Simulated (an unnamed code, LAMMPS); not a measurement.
**Site preference of Al in place of Hf in amorphous 76HfO2-24La2O3 (mol %) (87 atoms)**

Aim: make Al in place of Hf at several sites of amorphous 76HfO2-24La2O3 (mol %) (87 atoms), relax each, and compare their energies.

Calculated with the unnamed code; Kohn-Sham DFT, PBE, PAW (set soft_2), plane waves.

### 1. The starting structure

The cell holds 87 atoms: 19 Hf, 12 La and 56 O. Cell: a = 11.054 Å, b = 11.054 Å, c = 11.054 Å, α = 90.0°, β = 90.0°, γ = 90.0°. 87 atoms (19 Zr, 12 Nd, 56 O) placed at random at 5.36 g/cm³, melted at 5000 K for 10 ps at fixed volume with the Morse and Coulomb pair potential with partial charges (Pedone, Malavasi, Menziani, Cormack and Segre, J. Phys. Chem. B 110, 11780 (2006)). Quenched from 5000 K to 300 K at 50 K/ps and fixed volume, held 5 ps, then minimised at fixed cell. Then Zr was replaced by Hf, Nd was replaced by La (the potential has no terms for the new elements, so the cell is a start for a DFT relaxation).

What the set-up can't give: The quench rate of 50 K/ps is orders of magnitude faster than experiment, which tends to freeze in extra defects. The starting topology of bonds comes from the classical model, and needn't be the one that DFT or experiment would give. Sampling is at Γ alone, for a cell whose shortest periodic width is 11 Å. Spin–orbit coupling is left out, which matters for the levels of the heavy elements.

### 2. Single point at the start

The forces at the start show how far the geometry lies from a minimum of this functional.

Contents of input.yaml:

```yaml
crystal:
  lattice:
    - [11.0542, 0.0, 0.0]
    - [0.0, 11.0542, 0.0]
    - [0.0, 0.0, 11.0542]
  atoms:
    - { symbol: Hf, position: [0.77814, 0.17082, 0.34326] }
    - { symbol: Hf, position: [0.47132, 0.98029, 0.54297] }
    - { symbol: Hf, position: [0.58886, 0.47441, 0.57436] }
    - { symbol: Hf, position: [0.09359, 0.32809, 0.33879] }
    - { symbol: Hf, position: [0.58128, 0.34114, 0.11719] }
    - { symbol: Hf, position: [0.88926, 0.50793, 0.58553] }
    - { symbol: Hf, position: [0.27268, 0.15707, 0.07813] }
    - { symbol: Hf, position: [0.79779, 0.85879, 0.16819] }
    - { symbol: Hf, position: [0.38446, 0.62455, 0.83751] }
    - { symbol: Hf, position: [0.77135, 0.32863, 0.84006] }
    - { symbol: Hf, position: [0.08643, 0.68384, 0.34902] }
    - { symbol: Hf, position: [0.66938, 0.75582, 0.73296] }
    - { symbol: Hf, position: [0.64769, 0.57564, 0.31347] }
    - { symbol: Hf, position: [0.38906, 0.70153, 0.54789] }
    - { symbol: Hf, position: [0.43802, 0.28167, 0.36631] }
    - { symbol: Hf, position: [0.63287, 0.60456, 0.0195] }
    - { symbol: Hf, position: [0.00864, 0.22915, 0.60947] }
    - { symbol: Hf, position: [0.10405, 0.41743, 0.86603] }
    - { symbol: Hf, position: [0.68227, 0.16626, 0.61422] }
    - { symbol: La, position: [0.88653, 0.96084, 0.82814] }
    - { symbol: La, position: [0.58906, 0.05238, 0.96157] }
    - { symbol: La, position: [0.42758, 0.82787, 0.20517] }
    - { symbol: La, position: [0.84978, 0.86603, 0.46717] }
    - { symbol: La, position: [0.13732, 0.79458, 0.04357] }
    - { symbol: La, position: [0.08706, 0.72932, 0.66399] }
    - { symbol: La, position: [0.9698, 0.16459, 0.08616] }
    - { symbol: La, position: [0.20004, 0.01862, 0.79007] }
    - { symbol: La, position: [0.37548, 0.2869, 0.73588] }
    - { symbol: La, position: [0.21203, 0.01322, 0.3911] }
    - { symbol: La, position: [0.91557, 0.545, 0.09772] }
    - { symbol: La, position: [0.27827, 0.50954, 0.1321] }
    - { symbol: O, position: [0.93984, 0.33135, 0.94047] }
    - { symbol: O, position: [0.14179, 0.27776, 0.73913] }
    - { symbol: O, position: [0.06974, 0.8621, 0.4226] }
    - { symbol: O, position: [0.05984, 0.50742, 0.2654] }
    - { symbol: O, position: [0.74715, 0.73811, 0.31428] }
    - { symbol: O, position: [0.28355, 0.47023, 0.82709] }
    - { symbol: O, position: [0.3732, 0.1254, 0.91811] }
    - { symbol: O, position: [0.92355, 0.26697, 0.27223] }
    - { symbol: O, position: [0.40266, 0.84712, 0.42167] }
    - { symbol: O, position: [0.87193, 0.9812, 0.0414] }
    - { symbol: O, position: [0.62688, 0.23301, 0.43971] }
    - { symbol: O, position: [0.68979, 0.2073, 0.18662] }
    - { symbol: O, position: [0.97697, 0.75957, 0.19976] }
    - { symbol: O, position: [0.6425, 0.33848, 0.69231] }
    - { symbol: O, position: [0.72473, 0.59022, 0.65641] }
    - { symbol: O, position: [0.74458, 0.49728, 0.91324] }
    - { symbol: O, position: [0.20038, 0.32682, 0.01638] }
    - { symbol: O, position: [0.67692, 0.90828, 0.83953] }
    - { symbol: O, position: [0.88077, 0.34793, 0.68903] }
    - { symbol: O, position: [0.5092, 0.11743, 0.66979] }
    - { symbol: O, position: [0.40548, 0.10488, 0.41323] }
    - { symbol: O, position: [0.78092, 0.71408, 0.04809] }
    - { symbol: O, position: [0.84866, 0.16987, 0.51813] }
    - { symbol: O, position: [0.12273, 0.18682, 0.46695] }
    - { symbol: O, position: [0.63589, 0.26535, 0.95514] }
    - { symbol: O, position: [0.66208, 0.99964, 0.52089] }
    - { symbol: O, position: [0.77245, 0.14586, 0.78044] }
    - { symbol: O, position: [0.83879, 0.81589, 0.67184] }
    - { symbol: O, position: [0.2925, 0.7302, 0.71348] }
    - { symbol: O, position: [0.3264, 0.70887, 0.99049] }
    - { symbol: O, position: [0.4268, 0.23742, 0.16532] }
    - { symbol: O, position: [0.46395, 0.56984, 0.67589] }
    - { symbol: O, position: [0.09186, 0.56028, 0.9938] }
    - { symbol: O, position: [0.71502, 0.48761, 0.15435] }
    - { symbol: O, position: [0.29427, 0.98148, 0.61054] }
    - { symbol: O, position: [0.12864, 0.0747, 0.98015] }
    - { symbol: O, position: [0.48949, 0.47737, 0.0187] }
    - { symbol: O, position: [0.83026, 0.99587, 0.29885] }
    - { symbol: O, position: [0.22888, 0.70618, 0.22618] }
    - { symbol: O, position: [0.52498, 0.81503, 0.62826] }
    - { symbol: O, position: [0.21841, 0.65608, 0.48471] }
    - { symbol: O, position: [0.53734, 0.41921, 0.28573] }
    - { symbol: O, position: [0.52865, 0.61108, 0.45392] }
    - { symbol: O, position: [0.61814, 0.91818, 0.13011] }
    - { symbol: O, position: [0.95716, 0.65361, 0.48875] }
    - { symbol: O, position: [0.74052, 0.48026, 0.45419] }
    - { symbol: O, position: [0.0731, 0.84314, 0.84698] }
    - { symbol: O, position: [0.00992, 0.39035, 0.49762] }
    - { symbol: O, position: [0.54614, 0.66058, 0.1775] }
    - { symbol: O, position: [0.29744, 0.98312, 0.1565] }
    - { symbol: O, position: [0.27654, 0.3733, 0.31912] }
    - { symbol: O, position: [0.56028, 0.68336, 0.86897] }
    - { symbol: O, position: [0.02034, 0.53843, 0.73132] }
    - { symbol: O, position: [0.44071, 0.35949, 0.5388] }
    - { symbol: O, position: [0.14581, 0.1839, 0.21754] }
    - { symbol: O, position: [0.01577, 0.06109, 0.69322] }
kpoints:
  mp_grid: { grid: [1, 1, 1] }
hamiltonian:
  xc: pbe
scf:
  occupations: { method: fermi_dirac, width: 0.025 }
output:
  forces: true
```

On the command line:

```bash
> dft run input.yaml --threads 4 --pin off --max-ram 8192MiB --backend cpu --events-out ev --progress --plain --runs-dir out
```

Numbers of over 12 decimals in the logs are rounded to 6 here.

Output:

```text
Engine: dft, aarch64-unknown-linux-gnu
Pseudopotentials: kind: paw
Pseudopotential: Hf, paw, valence charge 26, recommended cutoff 420 eV (normal), Hf.paw
Pseudopotential: La, paw, valence charge 11, recommended cutoff 420 eV (normal), La.paw
Pseudopotential: O, paw, valence charge 6, recommended cutoff 420 eV (normal), O.paw
[... 5 lines on functional and potentials left out ...]
Crystal: 87 atoms, lattice volume = 1350.772 Å³
Basis set: ecut = 420 eV, 26529 PW (Γ), exchange–correlation on 150×150×150 points (8 copies of the dense FFT grid, shifted against one another)
Bands: 568, of which v1, the nominal top of the filled ones, is band 481 counted from 1 (480 counted from 0)
Symmetry: 1 space group operations
Space group: P1 (ITA 1), of the structure as read, at distance tolerance 1.1e-4 Å
k-points: 1
[... 7 lines on functional and potentials left out ...]
Initial density: superposition of atomic densities (neutral atoms: chi_scale 0, normalization atom), corrected by the library's trained network
Initial wavefunctions: pseudopotential atomic-orbital guess
Functional: x = pbe(κ = 0.804, μ = 0.219515), c = pbe(β = 0.066725)
SCF iter   1: F=—  HF=-405634.523852 eV  |F-HF|=—  |Δ(HF+E_count)|=         —  Δρ=3.59e-3  dr2=3.20e-1  ethr=1.77e-3  ⟨swp⟩=5.0  Hψ=2053  notcnv=0  defer=17
preconditioner: auto → Resta (q_TF=auto, 2.578 Å⁻¹)  ε∞=4.8  [insulator: Δε(μ)=3.596 eV  Ē_g=15.678 eV  σ=0.025 eV  W_gap=1.00  n_scr=388 (ndim 8)  ℏωp=30.7 eV  f_vac=0.116  D(μ)=0.00/eV (n_scr^D=0)  ε∞_Penn≈4.8]
SCF iter   2: F=—  HF=-405634.493201 eV  |F-HF|=—  |Δ(HF+E_count)|=   3.07e-2  Δρ=1.89e-3  dr2=7.26e-2  ethr=3.32e-5  ⟨swp⟩=3.0  Hψ=1065  notcnv=0  defer=78
SCF iter   3: F=—  HF=-405634.489099 eV  |F-HF|=—  |Δ(HF+E_count)|=   4.10e-3  Δρ=9.12e-4  dr2=1.98e-2  ethr=7.55e-6  ⟨swp⟩=4.0  Hψ=875  notcnv=0  defer=68
automatic band count: iteration 3 solves 558 bands in place of 568: the levels show a gap, and the empty bands left out lie too high to hold charge; the band table lists the bands solved (type scf.n_extra_bands for more)
SCF iter   4: F=—  HF=-405634.487382 eV  |F-HF|=—  |Δ(HF+E_count)|=   1.72e-3  Δρ=3.01e-4  dr2=1.59e-3  ethr=2.06e-6  ⟨swp⟩=4.0  Hψ=963  notcnv=0  defer=68
SCF iter   5: F=—  HF=-405634.487841 eV  |F-HF|=—  |Δ(HF+E_count)|=   4.59e-4  Δρ=1.99e-4  dr2=5.32e-4  ethr=1.65e-7  ⟨swp⟩=3.0  Hψ=981  notcnv=0  defer=68
SCF iter   6: F=—  HF=-405634.487835 eV  |F-HF|=—  |Δ(HF+E_count)|=   5.95e-6  Δρ=5.59e-5  dr2=5.38e-5  ethr=5.53e-8  ⟨swp⟩=2.0  Hψ=971  notcnv=0  defer=68
SCF iter   7: F=—  HF=-405634.484937 eV  |F-HF|=—  |Δ(HF+E_count)|=   2.90e-3  Δρ=3.16e-5  dr2=1.68e-5  ethr=5.60e-9  ⟨swp⟩=2.0  Hψ=1036  notcnv=0  defer=68
SCF iter   8: F=—  HF=-405634.484949 eV  |F-HF|=—  |Δ(HF+E_count)|=   1.20e-5  Δρ=2.53e-5  dr2=8.19e-6  ethr=1.74e-9  ⟨swp⟩=2.0  Hψ=959  notcnv=0  defer=68
SCF iter   9: F=—  HF=-405634.484951 eV  |F-HF|=—  |Δ(HF+E_count)|=   1.10e-6  Δρ=5.09e-6  dr2=5.89e-7  ethr=8.52e-10  ⟨swp⟩=2.0  Hψ=883  notcnv=0  defer=68
SCF iter  10: F=—  HF=-405634.484951 eV  |F-HF|=—  |Δ(HF+E_count)|=   7.12e-7  Δρ=3.71e-6  dr2=2.01e-7  ethr=6.12e-11  ⟨swp⟩=2.0  Hψ=971  notcnv=0  defer=68
SCF iter  11: F=-405634.484951 eV  HF=-405634.484951 eV  |F-HF|=5.27e-8  |Δ(HF+E_count)|=   8.84e-8  Δρ=2.62e-6  dr2=8.94e-8  ethr=1.04e-11  ⟨swp⟩=4.0  Hψ=2004  notcnv=0
SCF 1 converged in 11 iterations: F = -405634.484951 eV  dr2 = 8.94e-8
  greatest PAW one-centre occupation: 0.999 electrons in one spin orbital (limit 2), on the Hf atom at site 6 (counted from 0), in its partial waves of l = 0
SCF converged after 11 iterations
Free energy (F): -405634.484951 eV
Harris-Foulkes:  -405634.484951 eV  (|F-HF|=5.27e-8)
Internal energy: -405634.484951 eV  (E = F + TS)
E sigma→0 (E₀):  -405634.484951 eV
Fermi energy:    11.443023 eV
--- Per-component energies (eV) ---
  E_band       = -3253.897449
  E_kinetic    = 20038.243053
  E_local      = -176989.605834  (includes V_loc(G=0)·N_el)
  E_nonlocal   = -19778.267132
  E_hartree    = 80621.620057
  E_xc         = -11492.472144
  E_vxc        = -12081.777694  (∫ρ·V_xc dr)
  E_paw        = -205463.313832  (= ΣΔE_a)
  E_vpaw       = 24314.131028  (= ΣTr[D̂ρ^β])
  E_aug_tail   = 0.136727  (compensation charges beyond the density's cutoff)
  E_ewald      = -92570.825846
  E_smearing   = -0.000000  (= −TS)
  E_closure    = -0.000000  (closes the sum)
  Σ components = -405634.484951   (vs F -405634.484951, Δ=0.00e0)
--- Forces (eV/Å), atoms counted from 1 ---
  atom   1  Hf    -0.38856088     0.35113615    -0.85518508
  atom   2  Hf     0.76215228     0.88972436     0.30834230
  atom   3  Hf     0.26248765    -0.03777181     0.00323903
  atom   4  Hf     0.00033540    -0.15191969     0.55259935
  atom   5  Hf     0.04624653    -0.73599444     0.31790368
  atom   6  Hf     0.02145765    -0.56858385    -0.41358527
  atom   7  Hf     0.41215344    -0.01702221    -0.23184690
  atom   8  Hf    -1.19160314     0.09007297    -1.06204574
  atom   9  Hf    -0.79547420     0.07626440    -0.32851890
  atom  10  Hf    -0.08344301     1.14539886     0.75148845
  atom  11  Hf     0.58734075     0.11730722    -0.05573547
  atom  12  Hf    -1.24558514     0.75203166    -0.62525634
  atom  13  Hf     0.10405640     0.38173808     0.30251315
  atom  14  Hf    -0.16709161    -0.54372965    -0.51481287
[...]
atom  86  O     -0.24897929    -0.31138580     0.14027982
  atom  87  O      0.44195774     0.08681095    -0.26536920
  max |Σ_I F_I| component: 1.55e-4 eV/Å
```

The job ended after 28 s (4 threads of Arm Neoverse V1, shared host; peak memory 2.2 GiB).

The r.m.s. force at the start is 0.35 eV/Å.

### 3. Relaxation

With the cell held, the atoms are moved downhill towards a nearby minimum.

Contents of input.yaml:

```yaml
crystal:
  lattice:
    - [11.0542, 0.0, 0.0]
    - [0.0, 11.0542, 0.0]
    - [0.0, 0.0, 11.0542]
  atoms:
    [... the 87 atom lines of step 2 ...]
kpoints:
  mp_grid: { grid: [1, 1, 1] }
hamiltonian:
  xc: pbe
scf:
  occupations: { method: fermi_dirac, width: 0.025 }
output:
  forces: true
relax:
  f_tol: 0.05
  max_steps: 150
```

Output:

```text
[...]
Crystal: 87 atoms, lattice volume = 1350.772 Å³
Basis set: ecut = 420 eV, 26529 PW (Γ), exchange–correlation on 150×150×150 points (8 copies of the dense FFT grid, shifted against one another)
Bands: 578, of which v1, the nominal top of the filled ones, is band 481 counted from 1 (480 counted from 0)
Symmetry: 1 space group operations
[...]
k-points: 1
[...]
SCF iter   1: F=—  HF=-405634.524078 eV  |F-HF|=—  |Δ(HF+E_count)|=         —  Δρ=3.58e-3  dr2=3.20e-1  ethr=1.77e-3  ⟨swp⟩=5.0  Hψ=2086  notcnv=0  defer=25
[...]
SCF iter   5: F=—  HF=-405634.484900 eV  |F-HF|=—  |Δ(HF+E_count)|=   4.63e-4  Δρ=1.97e-4  dr2=5.25e-4  ethr=1.65e-7  ⟨swp⟩=3.0  Hψ=981  notcnv=0  defer=88
SCF iter   6: F=-405634.484931 eV  HF=-405634.484879 eV  |F-HF|=5.23e-5  |Δ(HF+E_count)|=   2.10e-5  Δρ=5.50e-5  dr2=5.25e-5  ethr=6.50e-9  ⟨swp⟩=3.0  Hψ=2331  notcnv=0
SCF 1 converged in 6 iterations: F = -405634.484931 eV  dr2 = 5.25e-5
[...]
relax step   1: F+E_penalty+E_count = -405634.48493139 eV  Δ(F+E_penalty+E_count) = +0.000e0 eV  max|allowed force component| = 1.247e0 eV/Å  Δτ_max = 0.0000 Å  (6 SCF iters, dr2 threshold 6.25e-5 eV, accepted)
[...]
relax step   2: F+E_penalty+E_count = -405635.39274318 eV  Δ(F+E_penalty+E_count) = -9.078e-1 eV  max|allowed force component| = 1.418e0 eV/Å  Δτ_max = 0.1949 Å  (7 SCF iters, dr2 threshold 9.72e-5 eV, accepted)
[...]
relax step   3: F+E_penalty+E_count = -405635.86975216 eV  Δ(F+E_penalty+E_count) = -4.770e-1 eV  max|allowed force component| = 5.111e-1 eV/Å  Δτ_max = 0.0775 Å  (6 SCF iters, dr2 threshold 1.00e-4 eV, accepted)
relax step   4: F+E_penalty+E_count = -405636.34214944 eV  Δ(F+E_penalty+E_count) = -4.724e-1 eV  max|allowed force component| = 3.258e-1 eV/Å  Δτ_max = 0.2000 Å  (7 SCF iters, dr2 threshold 3.39e-5 eV, accepted)
relax step   5: F+E_penalty+E_count = -405636.49075158 eV  Δ(F+E_penalty+E_count) = -1.486e-1 eV  max|allowed force component| = 2.383e-1 eV/Å  Δτ_max = 0.2000 Å  (7 SCF iters, dr2 threshold 1.38e-5 eV, accepted)
relax step   6: F+E_penalty+E_count = -405636.56933268 eV  Δ(F+E_penalty+E_count) = -7.858e-2 eV  max|allowed force component| = 2.918e-1 eV/Å  Δτ_max = 0.2000 Å  (7 SCF iters, dr2 threshold 2.31e-5 eV, accepted)
relax step   7: F+E_penalty+E_count = -405636.62718449 eV  Δ(F+E_penalty+E_count) = -5.785e-2 eV  max|allowed force component| = 2.016e-1 eV/Å  Δτ_max = 0.1191 Å  (6 SCF iters, dr2 threshold 4.56e-5 eV, accepted)
relax step   8: F+E_penalty+E_count = -405636.72549454 eV  Δ(F+E_penalty+E_count) = -9.831e-2 eV  max|allowed force component| = 1.145e-1 eV/Å  Δτ_max = 0.2000 Å  (7 SCF iters, dr2 threshold 1.94e-5 eV, accepted)
relax step   9: F+E_penalty+E_count = -405636.73644238 eV  Δ(F+E_penalty+E_count) = -1.095e-2 eV  max|allowed force component| = 3.504e-1 eV/Å  Δτ_max = 0.1980 Å  (8 SCF iters, dr2 threshold 4.23e-6 eV, accepted)
relax step  10: F+E_penalty+E_count = -405636.79236805 eV  Δ(F+E_penalty+E_count) = -5.593e-2 eV  max|allowed force component| = 1.220e-1 eV/Å  Δτ_max = 0.0903 Å  (7 SCF iters, dr2 threshold 3.96e-5 eV, accepted)
relax step  11: F+E_penalty+E_count = -405636.79753926 eV  Δ(F+E_penalty+E_count) = -5.171e-3 eV  max|allowed force component| = 9.458e-2 eV/Å  Δτ_max = 0.0438 Å  (9 SCF iters, accepted)
relax step  12: F+E_penalty+E_count = -405636.80284218 eV  Δ(F+E_penalty+E_count) = -5.303e-3 eV  max|allowed force component| = 1.375e-1 eV/Å  Δτ_max = 0.2000 Å  (10 SCF iters, accepted)
relax step  13: F+E_penalty+E_count = -405636.81024140 eV  Δ(F+E_penalty+E_count) = -7.399e-3 eV  max|allowed force component| = 1.115e-1 eV/Å  Δτ_max = 0.0500 Å  (6 SCF iters, dr2 threshold 1.14e-5 eV, accepted)
relax step  14: F+E_penalty+E_count = -405636.81941010 eV  Δ(F+E_penalty+E_count) = -9.169e-3 eV  max|allowed force component| = 7.807e-2 eV/Å  Δτ_max = 0.0483 Å  (7 SCF iters, dr2 threshold 8.17e-6 eV, accepted)
relax step  15: F+E_penalty+E_count = -405636.82805992 eV  Δ(F+E_penalty+E_count) = -8.650e-3 eV  max|allowed force component| = 9.161e-2 eV/Å  Δτ_max = 0.1226 Å  (7 SCF iters, dr2 threshold 2.99e-6 eV, accepted)
relax step  16: F+E_penalty+E_count = -405636.84045176 eV  Δ(F+E_penalty+E_count) = -1.239e-2 eV  max|allowed force component| = 9.023e-2 eV/Å  Δτ_max = 0.0258 Å  (6 SCF iters, dr2 threshold 4.12e-6 eV, accepted)
relax step  17: F+E_penalty+E_count = -405636.87655997 eV  Δ(F+E_penalty+E_count) = -3.611e-2 eV  max|allowed force component| = 1.836e-1 eV/Å  Δτ_max = 0.2000 Å  (7 SCF iters, dr2 threshold 7.90e-6 eV, accepted)
relax step  18: F+E_penalty+E_count = -405636.88701443 eV  Δ(F+E_penalty+E_count) = -1.045e-2 eV  max|allowed force component| = 7.014e-2 eV/Å  Δτ_max = 0.0314 Å  (5 SCF iters, dr2 threshold 3.27e-5 eV, accepted)
relax step  19: F+E_penalty+E_count = -405636.90534191 eV  Δ(F+E_penalty+E_count) = -1.833e-2 eV  max|allowed force component| = 1.806e-1 eV/Å  Δτ_max = 0.2000 Å  (10 SCF iters, accepted)
relax step  20: F+E_penalty+E_count = -405636.89635944 eV  Δ(F+E_penalty+E_count) = +8.982e-3 eV  max|allowed force component| = 3.300e-1 eV/Å  Δτ_max = 0.1527 Å  (7 SCF iters, dr2 threshold 4.76e-6 eV, rejected (line search))
relax step  21: F+E_penalty+E_count = -405636.94870260 eV  Δ(F+E_penalty+E_count) = -4.336e-2 eV  max|allowed force component| = 1.509e-1 eV/Å  Δτ_max = 0.0764 Å  (10 SCF iters, accepted)
relax step  22: F+E_penalty+E_count = -405636.97019770 eV  Δ(F+E_penalty+E_count) = -2.150e-2 eV  max|allowed force component| = 7.565e-2 eV/Å  Δτ_max = 0.1000 Å  (7 SCF iters, dr2 threshold 1.59e-5 eV, accepted)
relax step  23: F+E_penalty+E_count = -405636.98821867 eV  Δ(F+E_penalty+E_count) = -1.802e-2 eV  max|allowed force component| = 2.907e-1 eV/Å  Δτ_max = 0.1463 Å  (10 SCF iters, accepted)
relax step  24: F+E_penalty+E_count = -405637.00079986 eV  Δ(F+E_penalty+E_count) = -1.258e-2 eV  max|allowed force component| = 3.617e-1 eV/Å  Δτ_max = 0.1558 Å  (7 SCF iters, dr2 threshold 2.12e-5 eV, accepted)
relax step  25: F+E_penalty+E_count = -405637.03141928 eV  Δ(F+E_penalty+E_count) = -3.062e-2 eV  max|allowed force component| = 1.481e-1 eV/Å  Δτ_max = 0.0331 Å  (5 SCF iters, dr2 threshold 1.00e-4 eV, accepted)
relax step  26: F+E_penalty+E_count = -405637.10492872 eV  Δ(F+E_penalty+E_count) = -7.351e-2 eV  max|allowed force component| = 1.333e-1 eV/Å  Δτ_max = 0.2000 Å  (9 SCF iters, dr2 threshold 3.68e-6 eV, accepted)
relax step  27: F+E_penalty+E_count = -405637.10573647 eV  Δ(F+E_penalty+E_count) = -8.078e-4 eV  max|allowed force component| = 2.050e-1 eV/Å  Δτ_max = 0.0941 Å  (7 SCF iters, dr2 threshold 2.98e-6 eV, accepted)
relax step  28: F+E_penalty+E_count = -405637.12160748 eV  Δ(F+E_penalty+E_count) = -1.587e-2 eV  max|allowed force component| = 8.725e-2 eV/Å  Δτ_max = 0.0577 Å  (6 SCF iters, dr2 threshold 3.40e-5 eV, accepted)
[...]
relax step  29: F+E_penalty+E_count = -405637.12594331 eV  Δ(F+E_penalty+E_count) = -4.336e-3 eV  max|allowed force component| = 3.913e-2 eV/Å  Δτ_max = 0.0261 Å  (8 SCF iters, accepted)
SCF converged after 8 iterations
Free energy (F): -405637.125943 eV
[...]
Internal energy: -405637.125943 eV  (E = F + TS)
E sigma→0 (E₀):  -405637.125943 eV
Fermi energy:    11.532739 eV
[...]
Σ components = -405637.125943   (vs F -405637.125943, Δ=0.00e0)
--- Forces (eV/Å), atoms counted from 1 ---
  atom   1  Hf     0.00884894    -0.00079241     0.00471352
  atom   2  Hf    -0.01253619    -0.01169415    -0.02306173
  atom   3  Hf    -0.02626887     0.00870822    -0.01215405
  atom   4  Hf     0.01701719     0.01741517    -0.01431196
[...]
atom  87  O     -0.00502613    -0.00258349    -0.00119379
  max |Σ_I F_I| component: 4.66e-5 eV/Å
--- Relaxed structure (29 steps of the walk, 28 accepted, 0 SCFs on fresh bases) ---
  F+E_penalty+E_count = -405637.12594331 eV   max|allowed force component| = 3.913e-2 eV/Å
  atoms:
    - { symbol: Hf, position: [0.781724, 0.137006, 0.355193] }
    - { symbol: Hf, position: [0.487066, 1.006246, 0.538506] }
    - { symbol: Hf, position: [0.592799, 0.475409, 0.596614] }
    - { symbol: Hf, position: [0.082396, 0.316546, 0.338683] }
[...]
- { symbol: O, position: [0.037527, 0.064201, 0.698393] }
```

The job ended after 10 min (4 threads; peak memory 2.2 GiB).

The relaxation converged after 29 steps, 2.64 eV below its start, with a largest force component of 0.039 eV/Å.

(Continued in part 2 of 3.)

[Logs are printed without paths, hosts, clocks, repeated set-up lines and the standing remarks that a program may print on its own settings, such as how far it seeks lower states.]

[Hosts, paths, dates, database ids (printed as entryN), source tags and the programs' standing remarks are cut or masked in the printed files.]
